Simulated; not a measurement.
**H_i (6-fold void) (−1) in a 64-atom cell of AlH3 (Fd-3m)**

One charge state (−1) of a self-interstitial in AlH3 (Fd-3m), run in a cell of 64 host atoms with 1 H put in.

Program: an electronic-structure code. Level of theory: plane-wave PAW DFT, PBEsol; relaxation and single points of a defect supercell at fixed charge in a uniform background. Results are calculated unless marked as measured.

**1. Set-up**

The cell holds 65 atoms: 16 Al and 49 H. Cell: a = 9.021 Å, b = 9.021 Å, c = 9.021 Å, α = 90.0°, β = 90.0°, γ = 90.0°. It derives from AlH3 (space group Fd-3m). Nearest the centre at fractional (0.930, 0.930, 0.930): H65 at 0.00 Å, H30 at 2.29 Å, H39 at 2.29 Å, H21 at 2.29 Å, H52 at 2.30 Å, H60 at 2.30 Å, H44 at 2.30 Å, Al4 at 2.84 Å. The cell carries charge −1.

Screening for the image-charge correction: ε∞ = 3.61, ε0 = 7.73, from a response run on this crystal (DFPT, PBEsol) at that run's own cell.

The cell's shortest repeat is 9.0 Å.

**2. Relaxing the atoms, PBEsol**

Random displacements of about 0.05 Å break the site symmetry at the start, so that the relaxation can reach a distorted minimum if there is one. Forces are taken at one point at (¼, ¼, ¼). The cell holds 1 electron more than the neutral one, with a uniform background that keeps it neutral on the whole.

qm1.relax/input.yaml reads:

```yaml
crystal:
  lattice:
    - [9.02102757, 0.0, 0.0]
    - [0.0, 9.02102757, 0.0]
    - [0.0, 0.0, 9.02102757]
  atoms:
    - { symbol: Al, position: [0.125, 0.375, 0.875] }
    - { symbol: Al, position: [0.125, 0.875, 0.375] }
    - { symbol: Al, position: [0.625, 0.375, 0.375] }
    - { symbol: Al, position: [0.625, 0.875, 0.875] }
    - { symbol: Al, position: [0.375, 0.125, 0.875] }
    - { symbol: Al, position: [0.375, 0.625, 0.375] }
    - { symbol: Al, position: [0.875, 0.125, 0.375] }
    - { symbol: Al, position: [0.875, 0.625, 0.875] }
    - { symbol: Al, position: [0.375, 0.375, 0.625] }
    - { symbol: Al, position: [0.375, 0.875, 0.125] }
    - { symbol: Al, position: [0.875, 0.375, 0.125] }
    - { symbol: Al, position: [0.875, 0.875, 0.625] }
    - { symbol: Al, position: [0.125, 0.125, 0.625] }
    - { symbol: Al, position: [0.125, 0.625, 0.125] }
    - { symbol: Al, position: [0.625, 0.125, 0.125] }
    - { symbol: Al, position: [0.625, 0.625, 0.625] }
    - { symbol: H, position: [0.0, 0.0, 0.30329928] }
    - { symbol: H, position: [0.0, 0.5, 0.80329928] }
    - { symbol: H, position: [0.5, 0.0, 0.80329928] }
    - { symbol: H, position: [0.5, 0.5, 0.30329928] }
    - { symbol: H, position: [0.0, 0.0, 0.69670072] }
    - { symbol: H, position: [0.0, 0.5, 0.19670072] }
    - { symbol: H, position: [0.5, 0.0, 0.19670072] }
    - { symbol: H, position: [0.5, 0.5, 0.69670072] }
    - { symbol: H, position: [0.0, 0.30329928, 0.0] }
    - { symbol: H, position: [0.0, 0.80329928, 0.5] }
    - { symbol: H, position: [0.5, 0.30329928, 0.5] }
    - { symbol: H, position: [0.5, 0.80329928, 0.0] }
    - { symbol: H, position: [0.0, 0.19670072, 0.5] }
    - { symbol: H, position: [0.0, 0.69670072, 0.0] }
    - { symbol: H, position: [0.5, 0.19670072, 0.0] }
    - { symbol: H, position: [0.5, 0.69670072, 0.5] }
    - { symbol: H, position: [0.30329928, 0.0, 0.0] }
    - { symbol: H, position: [0.30329928, 0.5, 0.5] }
    - { symbol: H, position: [0.80329928, 0.0, 0.5] }
    - { symbol: H, position: [0.80329928, 0.5, 0.0] }
    - { symbol: H, position: [0.19670072, 0.0, 0.5] }
    - { symbol: H, position: [0.19670072, 0.5, 0.0] }
    - { symbol: H, position: [0.69670072, 0.0, 0.0] }
    - { symbol: H, position: [0.69670072, 0.5, 0.5] }
    - { symbol: H, position: [0.25, 0.25, 0.94670072] }
    - { symbol: H, position: [0.25, 0.75, 0.44670072] }
    - { symbol: H, position: [0.75, 0.25, 0.44670072] }
    - { symbol: H, position: [0.75, 0.75, 0.94670072] }
    - { symbol: H, position: [0.25, 0.25, 0.55329928] }
    - { symbol: H, position: [0.25, 0.75, 0.05329928] }
    - { symbol: H, position: [0.75, 0.25, 0.05329928] }
    - { symbol: H, position: [0.75, 0.75, 0.55329928] }
    - { symbol: H, position: [0.25, 0.44670072, 0.75] }
    - { symbol: H, position: [0.25, 0.94670072, 0.25] }
    - { symbol: H, position: [0.75, 0.44670072, 0.25] }
    - { symbol: H, position: [0.75, 0.94670072, 0.75] }
    - { symbol: H, position: [0.25, 0.05329928, 0.75] }
    - { symbol: H, position: [0.25, 0.55329928, 0.25] }
    - { symbol: H, position: [0.75, 0.05329928, 0.25] }
    - { symbol: H, position: [0.75, 0.55329928, 0.75] }
    - { symbol: H, position: [0.44670072, 0.25, 0.75] }
    - { symbol: H, position: [0.44670072, 0.75, 0.25] }
    - { symbol: H, position: [0.94670072, 0.25, 0.25] }
    - { symbol: H, position: [0.94670072, 0.75, 0.75] }
    - { symbol: H, position: [0.05329928, 0.25, 0.75] }
    - { symbol: H, position: [0.05329928, 0.75, 0.25] }
    - { symbol: H, position: [0.55329928, 0.25, 0.25] }
    - { symbol: H, position: [0.55329928, 0.75, 0.75] }
  supercell: [1, 1, 1]
  defects:
    - { interstitial: { symbol: H, position: [0.93009, 0.93009, 0.93009] } }
total_charge: -1
basis:
  ecutwfc: 420
  xc_grid: 2
hamiltonian:
  xc: pbesol
kpoints:
  mp_grid: { grid: [1, 1, 1], shift: [0.25, 0.25, 0.25] }
scf:
  occupations: { method: fixed }
  max_iter: 60
output:
  forces: true
  charged_corrections: { epsilon: 3.61, static_epsilon: 7.73 }
relax:
  f_tol: 0.02
  max_steps: 80
  random_displacement: { amplitude: 0.05, seed: 6831 }
checkpoint:
  write: "../qm1.relax.run"
  compress: false
  write_wavefunctions: true
  write_every: 100000
```

The run is started by

```console
$ dft run input.yaml --threads 4 --pin off --max-ram 7536MiB --backend cpu --events-out ev --progress --plain --runs-dir out
```

Numbers of over 12 decimals in the logs are rounded to 6 here.

The log of the run:

```text
[... repeated set-up lines and file paths are left out, and long positions are rounded to six places ...]
Engine: dft, aarch64-unknown-linux-gnu
Pseudopotentials: kind: paw
Pseudopotential: Al, paw, valence charge 3, recommended cutoff 420 eV (normal), Al.paw
Pseudopotential: H, paw, valence charge 1, recommended cutoff 420 eV (normal), H.paw
Functional definition: PBEsol
  exchange = pbesol_x
  correlation = pbesol_c
Crystal: 65 atoms, lattice volume = 734.122 Å³
Basis set: ecut = 420 eV, 14363 PW (Γ), exchange–correlation on 128×128×128 points (8 copies of the dense FFT grid, shifted against one another)
Bands: 114, of which v1, the nominal top of the filled ones, is band 49 counted from 1 (48 counted from 0)
Symmetry: 1 space group operations
k-points: 1
Non-local potential: Al, projectors of the file, l = 0: 2, l = 1: 2, l = 2: 1
Non-local potential: H, projectors of the file, l = 0: 2, l = 1: 1
PAW form: soft (Blöchl's): semilocal exchange-correlation on the pseudo side does not see the compensation charge
PAW frozen core: Al, regenerated for the run's functional, and the local potential with it (the file was generated under x = pbe(κ = 0.804, μ = 0.219515), c = pbe(β = 0.066725))
PAW one-centre angular grid: Al, 110 points (default); XC on 64 Gauss nodes
PAW one-centre angular grid: H, 110 points (default); XC on 64 Gauss nodes
Initial density: superposition of atomic densities (neutral atoms scaled as one to the charged cell's electrons: chi_scale 0, normalization atom), corrected by the library's trained network
Initial wavefunctions: pseudopotential atomic-orbital guess
Functional: x = pbesol(κ = 0.804, μ = 0.123457), c = pbesol(β = 0.046)
SCF iter   1: F=—  HF=-9154.901080 eV  |F-HF|=—  |Δ(HF+E_count)|=         —  Δρ=1.24e-2  dr2=2.00e0  ethr=1.77e-3  ⟨swp⟩=5.0  Hψ=389  notcnv=0  defer=62
preconditioner: auto → Resta (q_TF=auto, 1.950 Å⁻¹)  ε∞=2.6  [insulator: Δε(μ)=2.340 eV  Ē_g=10.755 eV  n_scr=80 (ndim 8)  ℏωp=13.6 eV  f_vac=0.141  ε∞_Penn≈2.6  vacuum switching on, ρ_ref=8.4e-3 e/Å³]
SCF iter   2: F=—  HF=-9154.322183 eV  |F-HF|=—  |Δ(HF+E_count)|=   5.79e-1  Δρ=4.77e-3  dr2=1.79e-1  ethr=1.77e-3  ⟨swp⟩=2.0  Hψ=123  notcnv=0  defer=61
SCF iter   3: F=—  HF=-9154.289030 eV  |F-HF|=—  |Δ(HF+E_count)|=   3.32e-2  Δρ=1.73e-3  dr2=2.35e-2  ethr=1.82e-4  ⟨swp⟩=2.0  Hψ=125  notcnv=0  defer=63
SCF iter   4: F=—  HF=-9154.290012 eV  |F-HF|=—  |Δ(HF+E_count)|=   9.82e-4  Δρ=2.65e-4  dr2=1.18e-3  ethr=2.39e-5  ⟨swp⟩=3.0  Hψ=107  notcnv=0  defer=63
SCF iter   5: F=—  HF=-9154.290947 eV  |F-HF|=—  |Δ(HF+E_count)|=   9.35e-4  Δρ=1.48e-4  dr2=3.20e-4  ethr=1.20e-6  ⟨swp⟩=4.0  Hψ=106  notcnv=0  defer=61
SCF iter   6: F=-9154.290938 eV  HF=-9154.290932 eV  |F-HF|=5.13e-6  |Δ(HF+E_count)|=   1.45e-5  Δρ=1.73e-5  dr2=4.68e-6  ethr=1.02e-8  ⟨swp⟩=4.0  Hψ=274  notcnv=0
SCF 1 converged in 6 iterations: F = -9154.290938 eV  dr2 = 4.68e-6
  greatest PAW one-centre occupation: 0.407 electrons in one spin orbital (limit 2), on the Al atom at site 13 (counted from 0), in its partial waves of l = 0
relax step   1: F+E_penalty+E_count = -9154.29093754 eV  Δ(F+E_penalty+E_count) = +0.000e0 eV  max|allowed force component| = 1.150e0 eV/Å  Δτ_max = 0.0000 Å  (6 SCF iters, dr2 threshold 1.00e-5 eV, accepted)
[... the SCF cycles and remarks between the steps are left out from here to the last step ...]
relax step   2: F+E_penalty+E_count = -9154.92179959 eV  Δ(F+E_penalty+E_count) = -6.309e-1 eV  max|allowed force component| = 4.735e-1 eV/Å  Δτ_max = 0.1110 Å  (5 SCF iters, dr2 threshold 8.27e-5 eV, accepted)
relax step   3: F+E_penalty+E_count = -9155.04421082 eV  Δ(F+E_penalty+E_count) = -1.224e-1 eV  max|allowed force component| = 4.201e-1 eV/Å  Δτ_max = 0.2000 Å  (6 SCF iters, dr2 threshold 1.40e-5 eV, accepted)
relax step   4: F+E_penalty+E_count = -9155.21632075 eV  Δ(F+E_penalty+E_count) = -1.721e-1 eV  max|allowed force component| = 4.282e-1 eV/Å  Δτ_max = 0.1982 Å  (6 SCF iters, dr2 threshold 2.99e-5 eV, accepted)
relax step   5: F+E_penalty+E_count = -9155.41990157 eV  Δ(F+E_penalty+E_count) = -2.036e-1 eV  max|allowed force component| = 4.904e-1 eV/Å  Δτ_max = 0.1973 Å  (6 SCF iters, dr2 threshold 1.00e-4 eV, accepted)
relax step   6: F+E_penalty+E_count = -9155.62153026 eV  Δ(F+E_penalty+E_count) = -2.016e-1 eV  max|allowed force component| = 2.811e-1 eV/Å  Δτ_max = 0.1961 Å  (6 SCF iters, dr2 threshold 1.00e-4 eV, accepted)
relax step   7: F+E_penalty+E_count = -9155.75033528 eV  Δ(F+E_penalty+E_count) = -1.288e-1 eV  max|allowed force component| = 2.194e-1 eV/Å  Δτ_max = 0.1953 Å  (5 SCF iters, dr2 threshold 2.60e-5 eV, accepted)
relax step   8: F+E_penalty+E_count = -9155.81788995 eV  Δ(F+E_penalty+E_count) = -6.755e-2 eV  max|allowed force component| = 8.731e-2 eV/Å  Δτ_max = 0.2000 Å  (5 SCF iters, dr2 threshold 1.58e-5 eV, accepted)
relax step   9: F+E_penalty+E_count = -9155.82606786 eV  Δ(F+E_penalty+E_count) = -8.178e-3 eV  max|allowed force component| = 1.148e-1 eV/Å  Δτ_max = 0.0759 Å  (5 SCF iters, dr2 threshold 1.21e-6 eV, accepted)
relax step  10: F+E_penalty+E_count = -9155.83177697 eV  Δ(F+E_penalty+E_count) = -5.709e-3 eV  max|allowed force component| = 1.536e-2 eV/Å  Δτ_max = 0.0241 Å  (5 SCF iters, dr2 threshold 2.09e-6 eV, accepted)
iter 1 solved again at ethr=1.64e-10 eV; its pass at ethr=3.10e-3 eV (dr2=1.61e-7 eV) is discarded
SCF iter   1: F=—  HF=-9155.831634 eV  |F-HF|=—  |Δ(HF+E_count)|=         —  Δρ=3.00e-6  dr2=1.62e-7  ethr=1.64e-10  ⟨swp⟩=1.0  Hψ=279  notcnv=0  defer=58
SCF iter   2: F=—  HF=-9155.831777 eV  |F-HF|=—  |Δ(HF+E_count)|=   1.43e-4  Δρ=1.62e-6  dr2=4.39e-8  ethr=1.02e-10  ⟨swp⟩=2.0  Hψ=272  notcnv=0
SCF iter   3: F=-9155.831777 eV  HF=-9155.831777 eV  |F-HF|=1.46e-8  |Δ(HF+E_count)|=   8.33e-8  Δρ=5.89e-7  dr2=7.07e-9  ethr=4.48e-11  ⟨swp⟩=1.0  Hψ=223  notcnv=0
SCF 11 converged in 3 iterations: F = -9155.831777 eV  dr2 = 7.07e-9
relax step  11: F+E_penalty+E_count = -9155.83177702 eV  Δ(F+E_penalty+E_count) = -5.110e-8 eV  max|allowed force component| = 1.534e-2 eV/Å  Δτ_max = 0.0000 Å  (3 SCF iters, accepted)
NSCF: frozen V_eff on 1 k-points
the band table was solved once a step of the walk had ended and its energy, with any forces and stress, was formed, with the checks that follow a solve (893 applications of the Hamiltonian). They found nothing against the state; [...]
SCF converged after 3 iterations
Free energy (F): -9155.831777 eV
Harris-Foulkes:  -9155.831777 eV  (|F-HF|=1.46e-8)
Internal energy: -9155.831777 eV  (E = F + TS)
E sigma→0 (E₀):  -9155.831777 eV
Fermi energy:    0.305789 eV
--- Per-component energies (eV) ---
  E_band       = -381.263515
  E_kinetic    = 1068.289834
  E_local      = -1611.307717  (includes V_loc(G=0)·N_el)
  E_nonlocal   = 227.724942
  E_hartree    = 532.644796
  E_xc         = -1072.653699
  E_vxc        = -1042.788289  (∫ρ·V_xc dr)
  E_paw        = -7299.668475  (= ΣΔE_a)
  E_vpaw       = -88.411089  (= ΣTr[D̂ρ^β])
  E_aug_tail   = -0.061015  (compensation charges beyond the density's cutoff)
  E_ewald      = -1001.106667
  E_core_change = 0.306224  (= ΣΔE_core)
  E_smearing   = -0.000000  (= −TS)
  E_closure    = 0.000000  (closes the sum)
  E_deformation_potential = -7.495980  (in the stress; not in F)
  Σ components = -9155.831777   (vs F -9155.831777, Δ=0.00e0)
--- Forces (eV/Å), atoms counted from 1 ---
  atom   1  Al    -0.01212088    -0.00228934    -0.00516155
  atom   2  Al    -0.01100146    -0.00510999     0.00025323
  [... 1 atom left out ...]
  atom   4  Al     0.01295645     0.01028175     0.00666394
  [... 3 atoms left out ...]
  atom   8  Al    -0.00042110     0.00872357    -0.00269434
  [... 3 atoms left out ...]
  atom  12  Al     0.00222334    -0.00026165     0.00828376
  [... 8 atoms left out ...]
  atom  21  H     -0.00664458     0.00263426     0.00229382
  [... 8 atoms left out ...]
  atom  30  H     -0.00791181     0.00175711     0.00448494
  [... 8 atoms left out ...]
  atom  39  H      0.00166535     0.00003059    -0.00023157
  [... 4 atoms left out ...]
  atom  44  H      0.00420540    -0.00536111     0.00634180
  [... 7 atoms left out ...]
  atom  52  H     -0.00038497     0.00577477    -0.00445759
  [... 7 atoms left out ...]
  atom  60  H      0.00021487     0.00342184     0.00217251
  [... 4 atoms left out ...]
  atom  65  H     -0.00546634    -0.00057086    -0.00046751
  max |Σ_I F_I| component: 2.15e-5 eV/Å
--- Charged-cell corrections in eV (Makov–Payne, q = -1.000 e, ε = 7.730) ---
  F (periodic)     = -9155.831777  (uncorrected; the corrections below are reported, never added to it)
  E_corr1          = +0.292948  (monopole, q²α_M/2εL)
  F Makov-Payne    = -9155.538829  (F + E_corr1; no measured alignment; for a localised charge, not one spread in a band: unchecked)
  no potential alignment in this run, which stands beside a crystal: run the host's input off dft write-host-input, and read the two finished runs by dft place-levels (neither reads a slab, a wire or a sheet, whose cell leaves a vacuum)
--- Band table (eV) ---
  k-point 0: bands = ["-8.9355", "-8.5198", "-8.3250", "-8.3245", [... 106 left out ...] "9.4950", "9.8359", "9.8579", "9.8590"]
--- Relaxed structure (11 steps of the walk, 11 accepted, 0 SCFs on fresh bases) ---
  F+E_penalty+E_count = -9155.83177702 eV   max|allowed force component| = 1.534e-2 eV/Å
  atoms:
    - { symbol: Al, position: [0.124686, 0.378448, 0.878980] }
    - { symbol: Al, position: [0.124589, 0.878983, 0.378447] }
    [... 1 atom left out ...]
    - { symbol: Al, position: [0.645947, 0.871015, 0.871338] }
    [... 3 atoms left out ...]
    - { symbol: Al, position: [0.872030, 0.646044, 0.870938] }
    [... 3 atoms left out ...]
    - { symbol: Al, position: [0.872162, 0.870636, 0.646206] }
    [... 8 atoms left out ...]
    - { symbol: H, position: [-0.000891, -0.003074, 0.708249] }
    [... 8 atoms left out ...]
    - { symbol: H, position: [-0.000912, 0.708038, -0.002931] }
    [... 8 atoms left out ...]
    - { symbol: H, position: [0.708701, -0.002454, -0.002094] }
    [... 4 atoms left out ...]
    - { symbol: H, position: [0.708140, 0.708282, 0.964049] }
    [... 7 atoms left out ...]
    - { symbol: H, position: [0.708692, 0.963858, 0.708768] }
    [... 7 atoms left out ...]
    - { symbol: H, position: [0.965118, 0.706640, 0.706781] }
    [... 4 atoms left out ...]
    - { symbol: H, position: [0.853936, 0.851596, 0.852144] }
```

The job ended after 28 s (4 threads of Arm Neoverse V1, shared host; peak memory 0.78 GiB).

The steps of the relaxation:

| step | energy less that of the first step (eV) | largest force component (eV/Å) |
| --- | --- | --- |
| 1 | 0.0000 | 1.1504 |
| 2 | -0.6309 | 0.4735 |
| 3 | -0.7533 | 0.4201 |
| 4 | -0.9254 | 0.4282 |
| 5 | -1.1290 | 0.4904 |
| 6 | -1.3306 | 0.2811 |
| 7 | -1.4594 | 0.2194 |
| 8 | -1.5270 | 0.0873 |
| 9 | -1.5351 | 0.1148 |
| 10 | -1.5408 | 0.0154 |
| 11 | -1.5408 | 0.0153 |

The atoms that moved most (Å, from the sites as typed, ahead of the random displacement, the mean shift of all atoms taken out):

| atom | dx | dy | dz | length |
| --- | --- | --- | --- | --- |
| H65 | -0.688 | -0.706 | -0.702 | 1.210 |
| H60 | 0.165 | -0.389 | -0.388 | 0.574 |
| H44 | -0.379 | -0.374 | 0.158 | 0.555 |
| H52 | -0.374 | 0.157 | -0.371 | 0.549 |
| Al12 | -0.027 | -0.037 | 0.193 | 0.198 |
| Al8 | -0.028 | 0.192 | -0.035 | 0.197 |
| Al4 | 0.188 | -0.034 | -0.032 | 0.194 |
| H25 | 0.118 | -0.031 | 0.121 | 0.172 |

The largest force component ends at 0.0153 eV/Å, within the tolerance of 0.02 eV/Å. The energy fell by 1.54 eV, counted from the randomly displaced start.

Neighbours of H65 at the end:

| atom | distance (Å) |
| --- | --- |
| Al8 | 1.869 |
| Al12 | 1.873 |
| Al4 | 1.892 |
| H52 | 2.101 |
| H44 | 2.102 |
| H60 | 2.106 |
| H30 | 2.259 |
| H21 | 2.262 |
| H39 | 2.276 |

(Part 1 of 2 ends here.)

[Logs are printed without paths, hosts, clocks, repeated set-up lines and the standing remarks that a program may print on its own settings, such as how far it seeks lower states.]

[Hosts, paths, dates, database ids (printed as entryN), source tags and the programs' standing remarks are cut or masked in the printed files.]

[A defect's name tells the site on which it was built; relaxed atoms can leave that site.]

[For some hosts the program warned that the k-mesh of the response run may be too coarse for force constants and the static dielectric constant; such warnings are not shown here.]
